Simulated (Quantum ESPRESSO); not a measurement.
# Optical response of CaF2 (Fluorite), part 3 of 3

Aim: the dielectric function of CaF2 (Fluorite), and the optical constants that follow from it.

Quantum ESPRESSO 7.5; DFT, PBE, plane waves with norm-conserving potentials (PseudoDojo), scalar-relativistic, independent-particle optical response without local fields and without the non-local commutator.

So far. Step 2 (Ground state): There is a gap, 7.36 eV on this mesh (points off the mesh can give less), so no carriers' term is needed.

## Step 5: Dielectric function

With the density converged, the vertical transitions are summed over the zone.

This step: DFT, PBE, plane waves with norm-conserving potentials (PseudoDojo), scalar-relativistic, independent-particle optical response without local fields and without the non-local commutator (Quantum ESPRESSO 7.5).

File epsilon.in:

```
&inputpp
  prefix = 'x'
  outdir = './tmp'
  calculation = 'eps'
/
&energy_grid
  smeartype = 'gauss'
  intersmear = 0.3
  wmin = 0.0
  wmax = 22
  nw = 500
/
```

Started as:

```
mpirun -n 4 epsilon.x -nk 4 -in epsilon.in
```

Output:

```text
[banner, memory and clock lines left out]

     Broadcasting variables...

     IMPORTANT: XC functional enforced from input :
     Exchange-correlation= PBE
                           (   1   4   3   4   0   0   0)
     Any further DFT definition will be discarded

     G-vector sticks info

     Fermi energy [eV] is:  3.39714
     The system is a dielectric...
     metallic system: redefining wmin =     0.000000

     Performing eps calculation...

     xx,yy,zz plasmon frequences [eV] are:    14.081111007   14.081111012   14.081111008
```

The job ended after 1.9 s (4 MPI ranks of Arm Neoverse V2, shared host; peak memory 0.05 GiB).

Read-outs, printed or worked out from the files:

```
electronic dielectric constant ε∞, mean over x, y and z (by symmetry where fewer were run) : 2.911
main peak of Im epsilon, first axis                                                        : 10.51 eV
centre of weight of the strongest loss peak in the window                                  : 13.60 eV
```

Some rows of epsi_x.dat:

```text
# energy grid [eV]     epsi_x  epsi_y  epsi_z
#
    0.176352705    0.000630109    0.000630109    0.000630109
    1.234468938    0.004528500    0.004528500    0.004528500
    2.292585170    0.009002857    0.009002857    0.009002857
    3.350701403    0.014783148    0.014783148    0.014783148
    4.408817635    0.023250816    0.023250816    0.023250816
    5.466933868    0.037752462    0.037752463    0.037752463
    6.525050100    0.070233187    0.070233188    0.070233188
    7.583166333    0.318884369    0.318884370    0.318884370
    8.641282565    1.321399971    1.321399971    1.321399971
    9.699398798    4.032606692    4.032606692    4.032606690
   10.757515030    6.649149184    6.649149184    6.649149183
   11.815631263    3.854619439    3.854619440    3.854619440
   12.873747495    1.436473221    1.436473222    1.436473222
   13.931863727    0.604600112    0.604600113    0.604600113
   14.989979960    0.791721861    0.791721862    0.791721861
   16.048096192    0.854185559    0.854185560    0.854185559
   17.106212425    0.738919125    0.738919127    0.738919126
   18.164328657    0.639590676    0.639590677    0.639590676
   19.222444890    0.758494173    0.758494174    0.758494173
   20.280561122    0.729082079    0.729082081    0.729082080
   21.338677355    0.803493685    0.803493687    0.803493686
```

Values under the direct gap are tails of Lorentzian lines. Table of Im ε, any direction by photon energy; read off at these points:

| photon energy (eV) | Im ε, any direction |
| --- | --- |
| 0.0 | 0 |
| 0.5 | 0.00179 |
| 1.0 | 0.00363 |
| 1.5 | 0.00557 |
| 2.0 | 0.00767 |
| 2.5 | 0.0100 |
| 3.0 | 0.0127 |
| 3.5 | 0.0158 |
| 4.0 | 0.0195 |
| 4.5 | 0.0242 |
| 5.0 | 0.0302 |
| 5.5 | 0.0384 |
| 6.0 | 0.0502 |
| 6.5 | 0.0690 |
| 7.0 | 0.106 |
| 7.5 | 0.256 |
| 8.0 | 0.816 |
| 8.5 | 1.42 |
| 9.0 | 1.58 |
| 9.5 | 2.59 |
| 10.0 | 5.44 |
| 10.5 | 6.67 |
| 11.0 | 5.53 |
| 11.5 | 4.34 |
| 12.0 | 3.41 |
| 12.5 | 2.45 |
| 13.0 | 1.21 |
| 13.5 | 0.677 |
| 14.0 | 0.570 |
| 14.5 | 0.552 |
| 15.0 | 0.788 |
| 15.5 | 0.819 |
| 16.0 | 0.860 |
| 16.5 | 0.802 |
| 17.0 | 0.775 |
| 17.5 | 0.791 |
| 18.0 | 0.750 |
| 18.5 | 0.669 |
| 19.0 | 0.745 |
| 19.5 | 0.685 |
| 20.0 | 0.573 |
| 20.5 | 0.773 |
| 21.0 | 0.782 |
| 21.5 | 0.768 |
| 22.0 | 1.37 |

Table of Re ε, any direction by photon energy:

photon energy (eV), Re ε, any direction and a bar from the least value:
```
      0.0       2.91 ################
      0.5       2.91 ################
      1.0       2.92 ################
      1.5       2.94 ################
      2.0       2.96 ################
      2.5       2.99 ################
      3.0       3.03 ################
      3.5       3.07 #################
      4.0       3.13 #################
      4.5       3.21 #################
      5.0       3.30 #################
      5.5       3.41 ##################
      6.0       3.55 ##################
      6.5       3.75 ###################
      7.0       4.03 ####################
      7.5       4.49 ######################
      8.0       4.64 #######################
      8.5       4.99 ########################
      9.0       5.41 ##########################
      9.5       6.56 ##############################
     10.0       5.51 ##########################
     10.5       3.00 ################
     11.0       0.38 ######
     11.5       0.12 #####
     12.0      -0.37 ###
     12.5      -1.25 
     13.0      -0.65 ##
     13.5      -0.08 ####
     14.0       0.53 #######
     14.5       1.05 #########
     15.0       1.11 #########
     15.5       1.21 #########
     16.0       1.17 #########
     16.5       1.32 ##########
     17.0       1.26 ##########
     17.5       1.43 ##########
     18.0       1.30 ##########
     18.5       1.51 ###########
     19.0       1.67 ###########
     19.5       1.67 ###########
     20.0       1.77 ############
     20.5       1.88 ############
     21.0       2.09 #############
     21.5       2.32 ##############
     22.0       2.78 ###############
```

Table of refractive index n and extinction k by photon energy:

| photon energy (eV) | n | k |
| --- | --- | --- |
| 0 | 1.71 | 0 |
| 1 | 1.71 | 0.00106 |
| 2 | 1.72 | 0.00223 |
| 3 | 1.74 | 0.00364 |
| 4 | 1.77 | 0.00551 |
| 5 | 1.82 | 0.00832 |
| 6 | 1.89 | 0.0133 |
| 7 | 2.01 | 0.0264 |
| 8 | 2.16 | 0.189 |
| 9 | 2.35 | 0.337 |
| 10 | 2.57 | 1.06 |
| 11 | 1.72 | 1.61 |
| 12 | 1.24 | 1.38 |
| 13 | 0.600 | 1.01 |
| 14 | 0.809 | 0.352 |
| 15 | 1.11 | 0.354 |
| 16 | 1.14 | 0.375 |
| 17 | 1.17 | 0.331 |
| 18 | 1.18 | 0.317 |
| 19 | 1.32 | 0.282 |
| 20 | 1.35 | 0.213 |
| 21 | 1.47 | 0.266 |
| 22 | 1.71 | 0.401 |

Values under the direct gap are tails of Lorentzian lines. Table of loss function −Im 1/ε at q → 0, any direction by energy loss; read off at these points:

| energy loss (eV) | loss function −Im 1/ε at q → 0, any direction |
| --- | --- |
| 0.00 | 0 |
| 0.50 | 2.1e-4 |
| 1.00 | 4.3e-4 |
| 1.50 | 6.5e-4 |
| 2.00 | 8.8e-4 |
| 2.50 | 0.00112 |
| 3.00 | 0.00138 |
| 3.50 | 0.00167 |
| 4.00 | 0.00199 |
| 4.50 | 0.00235 |
| 5.00 | 0.00278 |
| 5.50 | 0.00330 |
| 6.00 | 0.00397 |
| 6.50 | 0.00491 |
| 7.00 | 0.00652 |
| 7.50 | 0.0126 |
| 8.00 | 0.0367 |
| 8.50 | 0.0527 |
| 9.00 | 0.0498 |
| 9.50 | 0.0520 |
| 10.00 | 0.0907 |
| 10.50 | 0.125 |
| 11.00 | 0.180 |
| 11.50 | 0.230 |
| 12.00 | 0.290 |
| 12.50 | 0.324 |
| 13.00 | 0.641 |
| 13.50 | 1.46 |
| 13.58 | 1.68 |
| 14.00 | 0.938 |
| 14.50 | 0.393 |
| 15.00 | 0.423 |
| 15.50 | 0.384 |
| 16.00 | 0.408 |
| 16.50 | 0.337 |
| 17.00 | 0.353 |
| 17.50 | 0.298 |
| 18.00 | 0.334 |
| 18.50 | 0.245 |
| 19.00 | 0.224 |
| 19.50 | 0.210 |
| 20.00 | 0.165 |
| 20.50 | 0.186 |
| 21.00 | 0.157 |
| 21.50 | 0.129 |
| 22.00 | 0.143 |

The reflectivity at normal incidence, any direction by photon energy; read off at these points:

photon energy (eV), reflectivity at normal incidence, any direction (%) and a bar:
```
     0.00        6.8 ####
     0.50        6.8 ####
     1.00        6.9 ####
     1.50        6.9 ####
     2.00        7.0 #####
     2.50        7.1 #####
     3.00        7.3 #####
     3.50        7.5 #####
     4.00        7.7 #####
     4.50        8.0 #####
     5.00        8.4 ######
     5.50        8.8 ######
     6.00        9.4 #######
     6.50       10.2 #######
     7.00       11.2 ########
     7.50       12.9 ##########
     8.00       13.8 ##########
     8.50       15.7 ############
     9.00       17.1 #############
     9.50       21.4 #################
    10.00       25.9 #####################
    10.50       29.3 ########################
    10.85       31.9 ##########################
    11.00       31.0 #########################
    11.50       28.3 #######################
    12.00       28.4 #######################
    12.50       36.8 ##############################
    13.00       32.8 ###########################
    13.50       21.0 #################
    14.00        4.7 ###
    14.50        1.7 
    15.00        3.0 #
    15.50        3.1 #
    16.00        3.4 #
    16.50        3.1 #
    17.00        2.9 #
    17.50        3.1 #
    18.00        2.8 #
    18.50        2.7 #
    19.00        3.3 #
    19.50        3.1 #
    20.00        3.0 #
    20.50        4.1 ##
    21.00        4.7 ###
    21.50        5.5 ###
    22.00        8.9 ######
```

From ε follow the optical constants at some laser and lamp lines:

| wavelength (nm) | n | k | R (%) | 1/α |
| --- | --- | --- | --- | --- |
| 1550 | 1.71 | 0.001 | 6.8 | 146 µm |
| 1064 | 1.71 | 0.001 | 6.9 | 68 µm |
| 633 | 1.72 | 0.002 | 7.0 | 23 µm |
| 450 | 1.73 | 0.003 | 7.2 | 11 µm |
| 405 | 1.74 | 0.004 | 7.3 | 8.6 µm |
| 308 | 1.77 | 0.006 | 7.7 | 4.4 µm |
| 193 | 1.93 | 0.017 | 10.0 | 905 nm |

Below the direct gap, k and the depth come from the tails of the Lorentzian lines, not from transitions.

## Step 6: Results

* electronic dielectric constant ε∞, mean over x, y and z (by symmetry where fewer were run) (independent particles): 2.91
* main peak of Im epsilon, first axis: 10.5 eV
* centre of weight of the strongest loss peak in the window, first axis: 13.6 eV

At this level (PBE, independent particles) CaF2 has ε∞ = 2.91 and n = 1.71 at 1550 nm, and Im ε peaks at 10.5 eV. Distinct maxima of Im ε, read by a parabola through the highest points, lie at 10.51 eV (6.7) and 15.78 eV (0.99). Excitons and phonon-assisted transitions are missing, and so are local fields; PBE gaps are as a rule too small, which pulls the onset down and ε∞ up. epsilon.x leaves out the commutator of the non-local potential, so its intensities are off, as a rule too high. The sum runs over mesh points, so small or evenly spaced maxima can still be ripples of the mesh.

[Machine, clock, banner and «Message from routine» lines are left out of the logs.]

[Logs are printed without paths, hosts, clocks, repeated set-up lines and the standing remarks that a program may print on its own settings, such as how far it seeks lower states.]

[Hosts, paths, dates, database ids (printed as entryN), source tags and the programs' standing remarks are cut or masked in the printed files.]
